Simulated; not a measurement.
# H_S in MgS (F-43m), charge −1, part 2 of 2

One charge state (−1) of a hydrogen on a lattice site in MgS (F-43m), run in a cell of 54 host atoms with 1 S taken out and 1 H put in.

Plane-wave PAW DFT, r2SCAN; relaxation and single points of a defect supercell at fixed charge in a uniform background.

So far: Starting point; Relaxation, r2SCAN.

**3. Single point on the relaxed structure**

Level of this step: plane-wave PAW DFT, r2SCAN; single point of a charged defect supercell on the structure relaxed with r2SCAN; PAW set soft_1.

The relaxed structure is kept and the sampling changed to a 2×2×2 shifted mesh. This run also reports how far each state near the gap is spread.

The sampling is now a 2×2×2 shifted mesh.

File qm1.point/input.yaml:

```yaml
crystal:
  checkpoint: "../qm1.relax.run"
  host: checkpoint
total_charge: -1
basis:
  ecutwfc: 500
  xc_grid: 2
hamiltonian:
  xc: r2scan
  pseudopotentials: { kind: paw, paw: { folder: soft_1 } }
kpoints:
  mp_grid: { grid: [2, 2, 2], shift: [0.5, 0.5, 0.5] }
scf:
  occupations: { method: fermi_dirac, width: 0.01 }
  max_iter: 60
output:
  forces: true
  eigenvalues: true
  charged_corrections:
    epsilon: 4.14
    static_epsilon: 6.73
    defect_position: [0.416667, 0.416667, 0.416667]
  eigenstates: { localisation: true }
  populations: true
  band_densities: [{ bands: [v1, v1] }, { bands: [c1, c1] }]
  write_density: true
  write_potential: true
  volumetric_format: npy
  elf: true
checkpoint:
  read: "../qm1.relax.run"
  write: "../qm1.point.run"
  compress: false
  write_wavefunctions: false
  write_every: 100000
```

Run with:

```
dft run input.yaml --threads 4 --pin off --max-ram 15073MiB --backend cpu --events-out ev --progress --plain --runs-dir out
```

Numbers of over 12 decimals in the logs are rounded to 6 here.

The log of the run:

```text
[...]
crystal.checkpoint: the structure is that of <dir>, a `relax` run, at its step 21: its result, under r2scan at a charge of -1 e; 54 atoms read, 0 with a starting moment; crystal.structure_sha256 for this input is
[...]
Crystal: 54 atoms, lattice volume = 1226.153 Å³
Basis set: ecut = 500 eV, 30923 PW (Γ), exchange–correlation on 180×180×180 points (8 copies of the dense FFT grid, shifted against one another)
Bands: 268, of which v1, the nominal top of the filled ones, is band 214 counted from 1 (213 counted from 0)
Symmetry: 1 space group operations
[...]
k-points: 4 of 8 (time reversal used)
[...]
SCF iter   6: F=-75658.282191 eV  HF=-75658.282191 eV  |F-HF|=1.96e-9  |Δ(HF+E_count)|=   2.72e-8  Δρ=1.05e-6  dr2=1.91e-8  dr2_τ=9.35e-10  ethr=2.34e-11  ⟨swp⟩=21.0  Hψ=9902  notcnv=0
SCF 1 converged in 6 iterations: F = -75658.282191 eV  dr2 = 1.91e-8
[...]
SCF converged after 6 iterations
Free energy (F): -75658.282191 eV
[...]
Internal energy: -75658.282191 eV  (E = F + TS)
E sigma→0 (E₀):  -75658.282191 eV
Fermi energy:    5.792964 eV
[...]
--- Forces (eV/Å), atoms counted from 1 ---
  atom   1  Mg     0.00415780     0.00990385     0.00139030
  atom   2  S     -0.00097849    -0.00523825    -0.00767779
  [... 13 atoms left out ...]
  atom  16  S      0.00061665    -0.00865680     0.00524071
  [... 9 atoms left out ...]
  atom  26  S     -0.01231476    -0.02193398    -0.01691732
  atom  27  Mg     0.01485508     0.02562167     0.05678438
  atom  28  H      0.04336111     0.05082951     0.04248740
  atom  29  Mg    -0.03103646    -0.02234247     0.00828859
  atom  30  S     -0.01113424    -0.02101979    -0.00028796
  [... 1 atom left out ...]
  atom  32  S      0.01599752    -0.01256241     0.01186049
  atom  33  Mg    -0.05327358     0.02641181    -0.01694433
  [... 6 atoms left out ...]
  atom  40  S     -0.00857868     0.00009871     0.00910547
  [... 4 atoms left out ...]
  atom  45  Mg     0.02610643    -0.05385360    -0.02237103
  [... 9 atoms left out ...]
  max |Σ_I F_I| component: 9.11e-3 eV/Å
--- Charged-cell corrections in eV (Makov–Payne, q = -1.000 e, ε = 4.140 of the electrons, 6.730 with the ions) ---
[...]
E_corr1          = +0.469295  (monopole, q²α_M/2εL)
  F Makov-Payne    = n/a  (the rows are of the electrons' constant alone; dft place-levels tells what screens the charge)
[...]
--- Band table (eV) ---
[...]
[... further k-points left out ...]
--- Löwdin populations: 54 sites ---
  site symbol       q [e]
     0     Mg      8.5671
     1      S      7.3240
  [... 13 atoms left out ...]
    15      S      7.3319
  [... 9 atoms left out ...]
    25      S      7.3097
    26     Mg      8.6894
    27      H      1.7309
    28     Mg      8.7072
    29      S      7.3109
  [... 1 atom left out ...]
    31      S      7.3364
    32     Mg      8.8573
  [... 6 atoms left out ...]
    39      S      7.3320
  [... 4 atoms left out ...]
    44     Mg      8.8571
  [... 9 atoms left out ...]
  spilling = 0.008320 (of n_electrons = 428.000000)
--- Band densities, each state counted as filled ---
  window                                       electrons  max residual (eV)  cut levels
  bands: [v1, v1]                               2.000000             3.2e-9           0
  bands: [c1, c1]                               2.000000             4.7e-4           0
```

Wall time 2.2 min (4 threads of Arm Neoverse V2, shared host); peak memory 7.1 GiB.

Under r2SCAN at a 2×2×2 shifted mesh the largest force component on this structure is 0.06 eV/Å.

States next to the filling edge at the first k-point, on the run's own zero (eigenstates.tsv). The participation number counts the atoms that a state is spread over, of 54; bands count from 0.

| spin | band | energy (eV) | occupation | participation | largest share on | share |
| --- | --- | --- | --- | --- | --- | --- |
| both | 208 | 2.542 | 2.00 | 27.2 | S30 | 0.08 |
| both | 209 | 2.558 | 2.00 | 21.5 | S12 | 0.10 |
| both | 210 | 2.700 | 2.00 | 16.2 | S36 | 0.13 |
| both | 211 | 2.711 | 2.00 | 14.2 | S48 | 0.15 |
| both | 212 | 2.891 | 2.00 | 8.7 | H28 | 0.26 |
| both | 213 | 4.504 | 2.00 | 8.0 | Mg33 | 0.21 |
| both | 214 | 7.161 | 0.00 | 33.8 | Mg27 | 0.10 |
| both | 215 | 7.403 | 0.00 | 40.7 | Mg27 | 0.06 |
| both | 216 | 7.433 | 0.00 | 12.3 | Mg33 | 0.17 |
| both | 217 | 7.522 | 0.00 | 24.1 | Mg33 | 0.11 |
| both | 218 | 7.681 | 0.00 | 49.8 | Mg13 | 0.03 |

Under r2SCAN at the first k-point of a 2×2×2 shifted mesh, the highest filled state is spread over 8 of 54 atoms, and the lowest empty one, 2.66 eV above it, is spread over 34 of 54 atoms.

Löwdin populations of the atoms near the centre, and their excess over far atoms of the same element, which can also hold differences between inequivalent host sites (the log counts sites from 0):

| atom | distance from the centre (Å) | electrons | excess |
| --- | --- | --- | --- |
| Mg33 | 2.18 | 8.857 | 0.289 |
| Mg45 | 2.18 | 8.857 | 0.289 |
| Mg29 | 2.19 | 8.707 | 0.139 |
| Mg27 | 2.23 | 8.689 | 0.121 |
| H28 | 2.48 | 1.731 | - |
| S26 | 3.89 | 7.310 | -0.014 |
| S30 | 3.92 | 7.311 | -0.013 |
| S16 | 3.95 | 7.332 | 0.008 |

Smooth density of the highest filled band in the ac plane at fractional y = 0.417, through the centre, with atoms of S within 0.45 Å of it.

Ten even steps from '0' (0.000 Å⁻³) to '9' (0.091 Å⁻³), each cell a mean:
```
0000000000000000000000000000000000
0000000000000000000000000000000000
0000000000000000000000000000000000
0000000000000000000000000000000000
0000000000000111000000000000000000
0000000000000000000000000000000000
0000000000001110000000000000000000
0000000000000011000000000000000000
0000000000000000000000000000000000
0000000000111100000000000000000000
0000000001234321000000000000000000
0000000001245654210000000000000000
0000000000246777532000000000000000
0000000001246789875200011011100000
0000000000235789997410001101100000
0000000000124567888520000000000000
0000000000012345566420000000000000
0000000000000112233210000000000000
0000000000000000011100000000000000
0000000000000000000000000000000000
0000000000000111000000012100000000
0000000000000000000000001000000000
0000000000000110000000000001000000
0000000000000011000000000001100000
```
Columns run along a (12.0 Å), rows up along c (12.0 Å). Atoms in or near the plane, at fractional coordinates: S at (0.09, 0.08), S at (0.08, 0.41), S at (0.08, 0.75), S at (0.42, 0.09), S at (0.42, 0.74), S at (0.75, 0.09), S at (0.75, 0.41), S at (0.76, 0.75).

Smooth density of the lowest empty band in the ac plane at fractional y = 0.417, through the centre, with atoms of S within 0.45 Å of it.

Ten even steps from '0' (0.01 × 1e-2 Å⁻³) to '9' (1.72 × 1e-2 Å⁻³), each cell a mean:
```
0000000001112211000000000000111110
0000000000112221110000000000111221
1000000000011222111000000000011122
2100000000001111111000000000000112
1211100000012221100000001100000001
0101320000013222100000001100000000
0012320000001323310000001101000000
0001100012210012210000000000000000
0000000134553200000000000000000000
0000001257887632100000000000000000
0000001247999864321000000000000000
0000001245777765532100000000000000
0011001235554334554310022110000100
2212200245653112356531023111111111
1211310135775311356642003322111111
0001210024677643457642100221101111
0000000002467765567743210000000000
0000000000134454455653210000000000
0000000000001122233332100000000000
0000000000001000111110000000000000
0001000000013321000000023320000000
0000100000012213200000023222000000
0000000000001222210000012111100000
0000000001111111100000000001111000
```
Columns run along a (12.0 Å), rows up along c (12.0 Å). Atoms in or near the plane, at fractional coordinates: S at (0.09, 0.08), S at (0.08, 0.41), S at (0.08, 0.75), S at (0.42, 0.09), S at (0.42, 0.74), S at (0.75, 0.09), S at (0.75, 0.41), S at (0.76, 0.75).

Electrostatic potential energy in the ac plane at fractional y = 0.417, through the centre, with atoms of S within 0.45 Å of it. With pseudopotentials it is smooth inside the atoms' cores, unlike the true potential.

Ten even steps from '0' (-36 eV) to '9' (9 eV), each cell a mean:
```
6899999987557899999875578999998865
7889999998767899999987678999999887
8899999999988899999999888999999998
8778999999988899999999988899999999
5102699999973247999999862247999999
6111069999971011699999960112799999
8620038999985110279888884000389999
8876568888888742478876788633589887
6789999887678998899875578998899876
6789999987667899999987778999999987
8889999998878899999999888999999999
8889999999999999999999887899999999
6325899999999999999999841258999999
5000279998999999999999830103899999
8300048887889999998778872000688888
8863258887678999998645788534788777
7888889998778899998753578998998765
7889999999888999999887778999999887
8899999999999999999998889999999998
8789999999987689999999877899999999
6213799999961014899999730148999999
6001169999972020489999840103899999
8510038988887300278888873000688888
8874358887778865688876788645788767
```
Columns run along a (12.0 Å; values clipped at the 3rd and 97th percentile), rows up along c (12.0 Å). Atoms in or near the plane, at fractional coordinates: S at (0.09, 0.08), S at (0.08, 0.41), S at (0.08, 0.75), S at (0.42, 0.09), S at (0.42, 0.74), S at (0.75, 0.09), S at (0.75, 0.41), S at (0.76, 0.75).

**4. Results**

```yaml
charge: −1
total_moment: none, the run has no spin polarisation
energy_gained_in_the_first_finished_relaxation_of_this_state_as_set_up: 2.76 eV, from the randomly displaced start
largest_displacement_from_the_ideal_sites: 2.48 Å
neighbours_of_h28: Mg 1.93, Mg 1.95, Mg 2.39, Mg 2.50, S 2.94, S 2.95, S 2.96, S 2.98 Å
correction_by_place_levels_image_charge_and_alignment_r2scan: 0.39 eV
move_of_h28_off_its_site: 2.48 Å
highest_filled_state_at_the_first_k_point: spread over 8 of 54 atoms
lowest_empty_state_at_the_first_k_point: 2.66 eV above it, spread over 34 of 54 atoms
```

At charge −1 the cell relaxes by 2.76 eV from its start (a figure that depends in part on that start) in its first finished relaxation; after the last one (r2SCAN) atoms stand up to 2.48 Å from the ideal sites; at the first k-point the highest filled state is spread over 8 of 54 atoms and the lowest empty one lies 2.66 eV above it. place-levels (r2SCAN) holds charge −1 at 0 μB, and puts (0/−1) at 3.19 eV above the valence top, with a gap of 4.14 eV. The energy fell by 2.756 eV from the randomly displaced start; against the sites as typed, H28 ends farthest off, by 2.48 Å, once the mean shift is taken out. H28 ends 2.48 Å from where it was put, so the defect's name tells the start alone. Against a neutral run at the same places, place-levels reads the difference in charge as narrow (0.75 Å where it is widest against the cell, wide from 1.70 Å); the carrier so read can be that of either run. What this leaves open: r2SCAN makes the gap too small and tends to spread out bound carriers.

[Logs are printed without paths, hosts, clocks, repeated set-up lines and the standing remarks that a program may print on its own settings, such as how far it seeks lower states.]

[Hosts, paths, dates, database ids (printed as entryN), source tags and the programs' standing remarks are cut or masked in the printed files.]

[A defect's name tells the site on which it was built; relaxed atoms can leave that site.]

[For some hosts the program warned that the k-mesh of the response run may be too coarse for force constants and the static dielectric constant; such warnings are not shown here.]
